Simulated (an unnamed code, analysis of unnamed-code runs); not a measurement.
# A hop of F in Cs2HgF4 (I4/mmm), charge +1, part 3 of 4

How high is the barrier when F changes place in Cs2HgF4 (I4/mmm)? The case: V_F hop (3.2 Å), charge +1, in a cell of 28 host atoms with 1 F taken out.

unnamed code; plane-wave PAW DFT, PBEsol; nudged elastic band between two relaxed defect structures at fixed charge in a uniform background.

So far: The structure; Relaxation of the start point, charge +1; Relaxation of the end point, charge +1.

## 4. Nudged elastic band, charge +1

7 movable images are laid between the ends on a pair-potential path, which keeps atoms from colliding in the first guess. Each image feels the true force across the path and a spring force along it. The highest image is set to climb to the top of the path.

This step: plane-wave PAW DFT, PBEsol; nudged elastic band between two relaxed defect structures at fixed charge in a uniform background.

Input file qp1.neb/input.yaml:

```yaml
crystal:
  lattice:
    - [0.0, -9.3073282, 0.0]
    - [9.3073282, 0.0, 0.0]
    - [-2.32683205, 2.32683205, 7.13660657]
  atoms:
    - { symbol: Cs, position: [0.17602887, 0.17535824, 0.71785835] }
    - { symbol: Cs, position: [0.30566114, 0.3047527, 0.27535567] }
    - { symbol: Hg, position: [-0.00292937, -0.00370834, -0.00794051] }
    - { symbol: F, position: [0.0764385, 0.07545612, 0.30709409] }
    - { symbol: F, position: [0.43889985, 0.43912933, 0.66075176] }
    - { symbol: F, position: [-0.00612319, 0.24549326, -0.00962739] }
    - { symbol: F, position: [0.24620723, -0.00694792, -0.00983777] }
    - { symbol: Cs, position: [0.18000564, 0.67781234, 0.71380446] }
    - { symbol: Cs, position: [0.3065241, 0.8293299, 0.28516468] }
    - { symbol: Hg, position: [-6.859e-05, 0.49888213, 0.0029074] }
    - { symbol: F, position: [0.07926037, 0.57449051, 0.30478269] }
    - { symbol: F, position: [0.42703611, 0.92027629, 0.70026946] }
    - { symbol: F, position: [-0.00156592, 0.74807913, -0.00203267] }
    - { symbol: F, position: [0.26628797, 0.5022389, 0.01391855] }
    - { symbol: Cs, position: [0.67869474, 0.17913512, 0.71387839] }
    - { symbol: Cs, position: [0.83000458, 0.30582387, 0.28505971] }
    - { symbol: Hg, position: [0.49971172, -0.00084946, 0.00298712] }
    - { symbol: F, position: [0.57471806, 0.07932558, 0.30475938] }
    - { symbol: F, position: [0.92115595, 0.42597238, 0.70011184] }
    - { symbol: F, position: [0.50277915, 0.26559188, 0.01337881] }
    - { symbol: F, position: [0.74897229, -0.00224586, -0.00171369] }
    - { symbol: Cs, position: [0.68449089, 0.68371647, 0.72930294] }
    - { symbol: Cs, position: [0.83298357, 0.83174211, 0.28618322] }
    - { symbol: Hg, position: [0.49395907, 0.49335042, -0.02744775] }
    - { symbol: F, position: [0.9159737, 0.91540207, 0.68179835] }
    - { symbol: F, position: [0.50809288, 0.7448975, 0.0334388] }
    - { symbol: F, position: [0.74547019, 0.50715527, 0.03270413] }
total_charge: 1
basis:
  ecutwfc: 420
  xc_grid: 2
hamiltonian:
  xc: pbesol
kpoints:
  mp_grid: { grid: [1, 1, 1], shift: [0.25, 0.25, 0.25] }
scf:
  occupations: { method: fixed }
  max_iter: 120
output:
  forces: true
neb:
  images: 7
  f_tol: 0.03
  climbing: true
  initial_path: idpp
  max_iterations: 45
  order_check: false
  final_atoms:
    - { symbol: Cs, position: [0.17383292, 0.16455186, 0.708151] }
    - { symbol: Cs, position: [0.31658349, 0.30755941, 0.29563107] }
[... 2 atom lines left out ...]
    - { symbol: F, position: [0.39007128, 0.42405784, 0.70622348] }
[... 2 atom lines left out ...]
    - { symbol: Cs, position: [0.17670564, 0.68916153, 0.69958057] }
    - { symbol: Cs, position: [0.31946935, 0.83210126, 0.28711798] }
    - { symbol: Hg, position: [-0.00243465, 0.49718482, -0.00739507] }
    - { symbol: F, position: [0.10468327, 0.57267776, 0.2890586] }
[... 2 atom lines left out ...]
    - { symbol: F, position: [0.54049309, 0.57478056, 0.29996767] }
[... 5 atom lines left out ...]
    - { symbol: F, position: [0.48866039, 0.25338745, 0.00582479] }
[... 3 atom lines left out ...]
    - { symbol: Hg, position: [0.49587209, 0.49950018, 0.00295007] }
[... 1 atom line left out ...]
    - { symbol: F, position: [0.48728703, 0.74553473, -0.00496042] }
    - { symbol: F, position: [0.74695556, 0.49846922, -0.00132701] }
```

Command:

```
dft run input.yaml --threads 4 --pin off --max-ram 7536MiB --backend cpu --events-out ev --progress --plain --runs-dir out
```

Numbers of over 12 decimals in the logs are rounded to 6 here.

The log of the run:

```text
[...]
Warning: neb: disabling space-group detection — the band's intermediate images generally break the endpoint symmetry, so the full k-mesh is solved, and no spatial operation symmetrises the density, except that a semilocal band can use its path's symmetry [...]
[...]
parallel-image band execution: 4 concurrent image workers
NEB image 0
Crystal: 27 atoms, lattice volume = 618.218 Å³
Basis set: ecut = 420 eV, 12065 PW (Γ), exchange–correlation on 128×128×108 points (8 copies of the dense FFT grid, shifted against one another)
Bands: 155, of which v1, the nominal top of the filled ones, is band 128 counted from 1 (127 counted from 0)
Symmetry: 1 space group operations
k-points: 1
[...]
SCF iter   1: F=—  HF=-111387.899559 eV  |F-HF|=—  |Δ(HF+E_count)|=         —  Δρ=9.27e-3  dr2=6.00e-1  ethr=1.77e-3  ⟨swp⟩=5.0  Hψ=457  notcnv=0  defer=25
[...]
SCF iter  10: F=-111387.728680 eV  HF=-111387.728680 eV  |F-HF|=3.41e-8  |Δ(HF+E_count)|=   6.53e-7  Δρ=2.48e-6  dr2=4.30e-8  ethr=3.91e-11  ⟨swp⟩=4.0  Hψ=513  notcnv=0
SCF 1 converged in 10 iterations: F = -111387.728680 eV  dr2 = 4.30e-8
[...]
NSCF: frozen V_eff on 1 k-points
NEB image 8
SCF iter   1: F=—  HF=-111387.909881 eV  |F-HF|=—  |Δ(HF+E_count)|=         —  Δρ=9.36e-3  dr2=5.96e-1  ethr=1.77e-3  ⟨swp⟩=5.0  Hψ=457  notcnv=0  defer=25
[...]
SCF iter  11: F=-111387.742699 eV  HF=-111387.742699 eV  |F-HF|=2.98e-9  |Δ(HF+E_count)|=   9.72e-9  Δρ=2.43e-6  dr2=2.78e-8  ethr=3.91e-11  ⟨swp⟩=4.0  Hψ=448  notcnv=0
SCF 2 converged in 11 iterations: F = -111387.742699 eV  dr2 = 2.78e-8
[...]
NEB end point (image 0): max|allowed force component| = 4.958e-3 eV/Å (the criterion of neb.relax_end_points is 1.000e-2)
NEB end point (image 8): max|allowed force component| = 3.504e-3 eV/Å (the criterion of neb.relax_end_points is 1.000e-2)
NEB image 1
SCF iter   1: F=—  HF=-111387.819422 eV  |F-HF|=—  |Δ(HF+E_count)|=         —  Δρ=9.26e-3  dr2=5.90e-1  ethr=1.77e-3  ⟨swp⟩=5.0  Hψ=458  notcnv=0  defer=24
[...]
SCF iter  10: F=-111387.651389 eV  HF=-111387.651389 eV  |F-HF|=3.11e-9  |Δ(HF+E_count)|=   5.89e-7  Δρ=3.52e-6  dr2=6.62e-8  ethr=3.91e-11  ⟨swp⟩=4.0  Hψ=512  notcnv=0
SCF 3 converged in 10 iterations: F = -111387.651389 eV  dr2 = 6.62e-8
NEB image 2
SCF iter   1: F=—  HF=-111387.659912 eV  |F-HF|=—  |Δ(HF+E_count)|=         —  Δρ=9.29e-3  dr2=5.83e-1  ethr=1.77e-3  ⟨swp⟩=5.0  Hψ=458  notcnv=0  defer=24
[...]
SCF iter  11: F=-111387.493583 eV  HF=-111387.493583 eV  |F-HF|=3.09e-8  |Δ(HF+E_count)|=   2.59e-8  Δρ=3.63e-6  dr2=5.92e-8  ethr=3.91e-11  ⟨swp⟩=4.0  Hψ=449  notcnv=0
SCF 4 converged in 11 iterations: F = -111387.493583 eV  dr2 = 5.92e-8
NEB image 3
SCF iter   1: F=—  HF=-111387.521921 eV  |F-HF|=—  |Δ(HF+E_count)|=         —  Δρ=9.32e-3  dr2=5.77e-1  ethr=1.77e-3  ⟨swp⟩=5.0  Hψ=458  notcnv=0  defer=24
[...]
SCF iter  11: F=-111387.357028 eV  HF=-111387.357028 eV  |F-HF|=3.94e-9  |Δ(HF+E_count)|=   1.85e-9  Δρ=2.84e-6  dr2=4.11e-8  ethr=3.91e-11  ⟨swp⟩=2.0  Hψ=521  notcnv=0
SCF 5 converged in 11 iterations: F = -111387.357028 eV  dr2 = 4.11e-8
NEB image 4
SCF iter   1: F=—  HF=-111387.483899 eV  |F-HF|=—  |Δ(HF+E_count)|=         —  Δρ=9.31e-3  dr2=5.72e-1  ethr=1.77e-3  ⟨swp⟩=5.0  Hψ=458  notcnv=0  defer=24
[...]
SCF iter  11: F=-111387.320709 eV  HF=-111387.320709 eV  |F-HF|=1.29e-8  |Δ(HF+E_count)|=   1.73e-9  Δρ=2.07e-6  dr2=2.58e-8  ethr=3.91e-11  ⟨swp⟩=2.0  Hψ=521  notcnv=0
SCF 6 converged in 11 iterations: F = -111387.320709 eV  dr2 = 2.58e-8
NEB image 5
SCF iter   1: F=—  HF=-111387.568318 eV  |F-HF|=—  |Δ(HF+E_count)|=         —  Δρ=9.28e-3  dr2=5.72e-1  ethr=1.77e-3  ⟨swp⟩=5.0  Hψ=458  notcnv=0  defer=24
[...]
SCF iter  11: F=-111387.405119 eV  HF=-111387.405119 eV  |F-HF|=1.55e-8  |Δ(HF+E_count)|=   1.39e-8  Δρ=1.86e-6  dr2=2.15e-8  ethr=3.91e-11  ⟨swp⟩=2.0  Hψ=467  notcnv=0
SCF 7 converged in 11 iterations: F = -111387.405119 eV  dr2 = 2.15e-8
NEB image 6
SCF iter   1: F=—  HF=-111387.716874 eV  |F-HF|=—  |Δ(HF+E_count)|=         —  Δρ=9.27e-3  dr2=5.78e-1  ethr=1.77e-3  ⟨swp⟩=5.0  Hψ=457  notcnv=0  defer=25
[...]
SCF iter  11: F=-111387.552951 eV  HF=-111387.552951 eV  |F-HF|=1.38e-8  |Δ(HF+E_count)|=  6.26e-10  Δρ=2.30e-6  dr2=2.91e-8  ethr=3.91e-11  ⟨swp⟩=2.0  Hψ=518  notcnv=0
SCF 8 converged in 11 iterations: F = -111387.552951 eV  dr2 = 2.91e-8
NEB image 7
SCF iter   1: F=—  HF=-111387.852283 eV  |F-HF|=—  |Δ(HF+E_count)|=         —  Δρ=9.30e-3  dr2=5.87e-1  ethr=1.77e-3  ⟨swp⟩=5.0  Hψ=457  notcnv=0  defer=25
[...]
SCF iter  11: F=-111387.686792 eV  HF=-111387.686792 eV  |F-HF|=9.79e-9  |Δ(HF+E_count)|=   2.00e-8  Δρ=2.57e-6  dr2=3.38e-8  ethr=3.91e-11  ⟨swp⟩=2.0  Hψ=518  notcnv=0
SCF 9 converged in 11 iterations: F = -111387.686792 eV  dr2 = 3.38e-8
NEB iter   1: max|band force component| = 6.570e-1 eV/Å  barrier→ = 0.4080 eV  barrier← = 0.4220 eV  Δτ_max = 0.1968 Å  (97 SCF iters)
NEB image 1
[...]
iter 1 solved again at ethr=1.37e-4 eV; its pass at ethr=3.10e-3 eV (dr2=3.51e-1 eV) is discarded
[...]
SCF iter  10: F=-111387.686492 eV  HF=-111387.686492 eV  |F-HF|=2.42e-8  |Δ(HF+E_count)|=   5.30e-7  Δρ=3.99e-6  dr2=7.92e-8  ethr=3.91e-11  ⟨swp⟩=4.0  Hψ=508  notcnv=0
SCF 10 converged in 10 iterations: F = -111387.686492 eV  dr2 = 7.92e-8
NEB image 2
[...]
SCF iter  11: F=-111387.588581 eV  HF=-111387.588581 eV  |F-HF|=2.96e-8  |Δ(HF+E_count)|=   5.26e-8  Δρ=1.95e-6  dr2=2.27e-8  ethr=3.91e-11  ⟨swp⟩=2.0  Hψ=468  notcnv=0
SCF 11 converged in 11 iterations: F = -111387.588581 eV  dr2 = 2.27e-8
NEB image 3
[...]
SCF iter  11: F=-111387.487462 eV  HF=-111387.487462 eV  |F-HF|=3.47e-8  |Δ(HF+E_count)|=   5.95e-8  Δρ=2.06e-6  dr2=2.63e-8  ethr=3.91e-11  ⟨swp⟩=2.0  Hψ=476  notcnv=0
SCF 12 converged in 11 iterations: F = -111387.487462 eV  dr2 = 2.63e-8
NEB image 4
[...]
SCF iter  11: F=-111387.458439 eV  HF=-111387.458439 eV  |F-HF|=3.37e-8  |Δ(HF+E_count)|=   4.72e-8  Δρ=1.89e-6  dr2=2.34e-8  ethr=3.91e-11  ⟨swp⟩=2.0  Hψ=476  notcnv=0
SCF 13 converged in 11 iterations: F = -111387.458439 eV  dr2 = 2.34e-8
NEB image 5
[...]
SCF iter  11: F=-111387.524069 eV  HF=-111387.524069 eV  |F-HF|=2.93e-8  |Δ(HF+E_count)|=   4.56e-8  Δρ=1.76e-6  dr2=2.01e-8  ethr=3.91e-11  ⟨swp⟩=2.0  Hψ=525  notcnv=0
[...]
NEB image 7
[...]
SCF iter   9: F=-111387.720753 eV  HF=-111387.720753 eV  |F-HF|=9.54e-8  |Δ(HF+E_count)|=   1.87e-7  Δρ=1.82e-6  dr2=3.00e-8  ethr=3.91e-11  ⟨swp⟩=4.0  Hψ=499  notcnv=0
SCF 23 converged in 9 iterations: F = -111387.720753 eV  dr2 = 3.00e-8
NEB iter   3: max|band force component| = 1.171e-1 eV/Å  barrier→ = 0.2260 eV  barrier← = 0.2401 eV  CI = image 4  Δτ_max = 0.0584 Å  (67 SCF iters)
[...]
NEB iter   4: max|band force component| = 4.356e-2 eV/Å  barrier→ = 0.2124 eV  barrier← = 0.2264 eV  CI = image 4  Δτ_max = 0.1093 Å  (60 SCF iters)
[...]
NEB iter   5: max|band force component| = 5.640e-2 eV/Å  barrier→ = 0.2035 eV  barrier← = 0.2176 eV  CI = image 4  Δτ_max = 0.0352 Å  (62 SCF iters)
[...]
NEB iter   6: max|band force component| = 3.945e-2 eV/Å  barrier→ = 0.2015 eV  barrier← = 0.2155 eV  CI = image 4  Δτ_max = 0.0546 Å  (56 SCF iters)
[...]
NEB iter   7: max|band force component| = 2.903e-2 eV/Å  barrier→ = 0.2001 eV  barrier← = 0.2142 eV  CI = image 4  Δτ_max = 0.0163 Å  (57 SCF iters)
[...]
NEB iter   8: max|band force component| = 3.081e-2 eV/Å  barrier→ = 0.1995 eV  barrier← = 0.2135 eV  CI = image 4  Δτ_max = 0.0158 Å  (7 SCF iters)
NEB image 1
[...]
SCF iter   7: F=-111387.714933 eV  HF=-111387.714933 eV  |F-HF|=2.26e-8  |Δ(HF+E_count)|=   2.46e-8  Δρ=1.98e-6  dr2=2.51e-8  ethr=3.91e-11  ⟨swp⟩=2.0  Hψ=525  notcnv=0
SCF 53 converged in 7 iterations: F = -111387.714933 eV  dr2 = 2.51e-8
NEB image 2
[...]
SCF iter   7: F=-111387.666259 eV  HF=-111387.666259 eV  |F-HF|=2.38e-8  |Δ(HF+E_count)|=   5.15e-8  Δρ=2.18e-6  dr2=3.14e-8  ethr=3.91e-11  ⟨swp⟩=3.0  Hψ=536  notcnv=0
SCF 54 converged in 7 iterations: F = -111387.666259 eV  dr2 = 3.14e-8
NEB image 3
[...]
SCF iter   7: F=-111387.578322 eV  HF=-111387.578322 eV  |F-HF|=2.30e-8  |Δ(HF+E_count)|=   3.55e-8  Δρ=3.08e-6  dr2=5.37e-8  ethr=3.91e-11  ⟨swp⟩=3.0  Hψ=536  notcnv=0
SCF 55 converged in 7 iterations: F = -111387.578322 eV  dr2 = 5.37e-8
NEB image 4
[...]
SCF iter   8: F=-111387.529435 eV  HF=-111387.529435 eV  |F-HF|=1.38e-9  |Δ(HF+E_count)|=   2.50e-8  Δρ=1.72e-6  dr2=1.69e-8  ethr=3.91e-11  ⟨swp⟩=4.0  Hψ=412  notcnv=0
SCF 56 converged in 8 iterations: F = -111387.529435 eV  dr2 = 1.69e-8
NEB image 5
[...]
SCF iter   7: F=-111387.575149 eV  HF=-111387.575149 eV  |F-HF|=3.79e-8  |Δ(HF+E_count)|=   5.51e-8  Δρ=2.62e-6  dr2=6.74e-8  ethr=3.91e-11  ⟨swp⟩=3.0  Hψ=536  notcnv=0
SCF 57 converged in 7 iterations: F = -111387.575149 eV  dr2 = 6.74e-8
NEB image 6
[...]
SCF iter   7: F=-111387.664552 eV  HF=-111387.664552 eV  |F-HF|=2.82e-8  |Δ(HF+E_count)|=   2.55e-8  Δρ=2.27e-6  dr2=5.02e-8  ethr=3.91e-11  ⟨swp⟩=2.0  Hψ=531  notcnv=0
SCF 58 converged in 7 iterations: F = -111387.664552 eV  dr2 = 5.02e-8
NEB image 7
[...]
SCF iter   7: F=-111387.725092 eV  HF=-111387.725092 eV  |F-HF|=2.95e-8  |Δ(HF+E_count)|=   2.82e-8  Δρ=1.75e-6  dr2=2.83e-8  ethr=3.91e-11  ⟨swp⟩=2.0  Hψ=527  notcnv=0
SCF 59 converged in 7 iterations: F = -111387.725092 eV  dr2 = 2.83e-8
NEB image 1
[...]
NEB image 2
[...]
NEB image 3
[...]
NEB image 5
[...]
NEB image 6
[...]
NEB image 7
[...]
NEB image 4
[...]
the band table was solved once a step of the walk had ended and its energy, with any forces and stress, was formed, with the checks that follow a solve (746 applications of the Hamiltonian). They found nothing against the state; [...]
NEB iter   9: max|band force component| = 1.522e-2 eV/Å  barrier→ = 0.1992 eV  barrier← = 0.2133 eV  CI = image 4  Δτ_max = 0.0000 Å  (50 SCF iters)
SCF converged after 8 iterations
Free energy (F): -111387.529435 eV
[...]
Internal energy: -111387.529435 eV  (E = F + TS)
E sigma→0 (E₀):  -111387.529435 eV
Fermi energy:    4.252487 eV
[...]
--- Forces (eV/Å), atoms counted from 1 ---
  atom   1  Cs     0.00198073    -0.00069994     0.00224171
  atom   2  Cs     0.00368604    -0.00047704     0.00113214
  [... 2 atoms left out ...]
  atom   5  F      0.00007535     0.00355088    -0.00060350
  [... 3 atoms left out ...]
  atom   9  Cs    -0.00338253     0.00123216     0.00386189
  atom  10  Hg    -0.00804943     0.00020044     0.00532815
  atom  11  F      0.00200010    -0.00051946    -0.00034487
  [... 2 atoms left out ...]
  atom  14  F      0.00314841    -0.00001022    -0.00192235
  [... 5 atoms left out ...]
  atom  20  F     -0.00241684    -0.00154825     0.00020109
  [... 3 atoms left out ...]
  atom  24  Hg    -0.01030995    -0.00405963     0.00319901
  [... 1 atom left out ...]
  atom  26  F      0.00235791     0.00049512    -0.00099545
  atom  27  F      0.00341256     0.00385528     0.00362611
  max |Σ_I F_I| component: 4.29e-5 eV/Å
--- Band table (eV) ---
[...]
this run last wrote the band of iteration 9 to <dir>; this run last wrote the band within `neb.f_tol` of iteration 7 to <dir>
--- NEB band (9 images, 9 band iterations, 531 SCF iterations) ---
  forward barrier  = 0.199245 eV
  backward barrier = 0.213264 eV
  climbing image's point = of an order that was not read
  energies are F+E_penalty+E_count in eV, relative to image 0
  image     s (Å)  Δ vs image 0  max|band force component| (eV/Å)
      0    0.0000      0.000000                                 —
      1    0.4428      0.013747                          8.403e-3
      2    0.8855      0.062421                          9.027e-3
      3    1.3283      0.150358                          1.222e-2
  *   4    1.7711      0.199245                          1.031e-2
      5    2.2203      0.153531                          1.313e-2
      6    2.6695      0.064128                          1.522e-2
      7    3.1187      0.003589                          1.480e-2
      8    3.5680     -0.014019                                 —
  climbing-image geometry (image 4):
  cell:  # Å, volume = 618.2182 Å³
    - [0.0, -9.3073282, 0.0]
    - [9.3073282, 0.0, 0.0]
    - [-2.32683205, 2.32683205, 7.13660657]
  atoms:
    - { symbol: Cs, position: [0.179918, 0.168195, 0.712614] }
    - { symbol: Cs, position: [0.310721, 0.292928, 0.289250] }
    - { symbol: Hg, position: [-0.003751, -0.006308, -0.013287] }
    - { symbol: F, position: [0.065148, 0.071291, 0.301801] }
    - { symbol: F, position: [0.419536, 0.426472, 0.680082] }
    - { symbol: F, position: [0.003635, 0.246801, -0.003959] }
    - { symbol: F, position: [0.245882, -0.005894, -0.014161] }
    - { symbol: Cs, position: [0.183244, 0.684596, 0.704323] }
    - { symbol: Cs, position: [0.314480, 0.849114, 0.290446] }
    - { symbol: Hg, position: [0.002131, 0.500105, 0.005725] }
    - { symbol: F, position: [0.054030, 0.572255, 0.299688] }
    - { symbol: F, position: [0.426681, 0.923234, 0.694536] }
    - { symbol: F, position: [0.003306, 0.744715, -0.011220] }
    - { symbol: F, position: [0.375138, 0.546827, 0.192955] }
    - { symbol: Cs, position: [0.680039, 0.176957, 0.717557] }
    - { symbol: Cs, position: [0.831932, 0.305229, 0.283777] }
    - { symbol: Hg, position: [0.500625, 0.001734, 0.002745] }
    - { symbol: F, position: [0.578295, 0.078492, 0.310038] }
    - { symbol: F, position: [0.971998, 0.424780, 0.714075] }
    - { symbol: F, position: [0.505120, 0.256624, 0.008563] }
    - { symbol: F, position: [0.748399, -0.002950, -0.007740] }
    - { symbol: Cs, position: [0.669270, 0.685503, 0.718396] }
    - { symbol: Cs, position: [0.826905, 0.828538, 0.276984] }
    - { symbol: Hg, position: [0.492062, 0.496641, -0.012447] }
    - { symbol: F, position: [0.916415, 0.917290, 0.676604] }
    - { symbol: F, position: [0.503300, 0.748078, 0.007005] }
    - { symbol: F, position: [0.739600, 0.500793, -0.002781] }
```

Elapsed: 74 s, on 4 threads of AMD EPYC 9R45, shared host; peak memory 2.7 GiB.

Images along the path:

```
image  path (Å)  energy (eV)      F14: x, y, z (Å)
    0     0.000       0.0000  4.642, -2.446, 0.099
    1     0.443       0.0137  4.654, -2.482, 0.350
    2     0.886       0.0624  4.653, -2.575, 0.684
    3     1.328       0.1504  4.647, -2.773, 1.044
    4     1.771       0.1992  4.641, -3.043, 1.377
    5     2.220       0.1535  4.639, -3.360, 1.675
    6     2.670       0.0641  4.638, -3.697, 1.920
    7     3.119       0.0036  4.637, -4.026, 2.080
    8     3.568      -0.0140  4.652, -4.333, 2.141
```

Read from the output:

```yaml
free_energy: -111387.5294 eV
barrier_forward: 0.1992 eV
barrier_backward: 0.2133 eV
end_less_start: -0.01402 eV
hop_length: 2.780 Å
```

[end of part 3 of 4]

[Logs are printed without paths, hosts, clocks, repeated set-up lines and the standing remarks that a program may print on its own settings, such as how far it seeks lower states.]

[Hosts, paths, dates, database ids (printed as entryN), source tags and the programs' standing remarks are cut or masked in the printed files.]
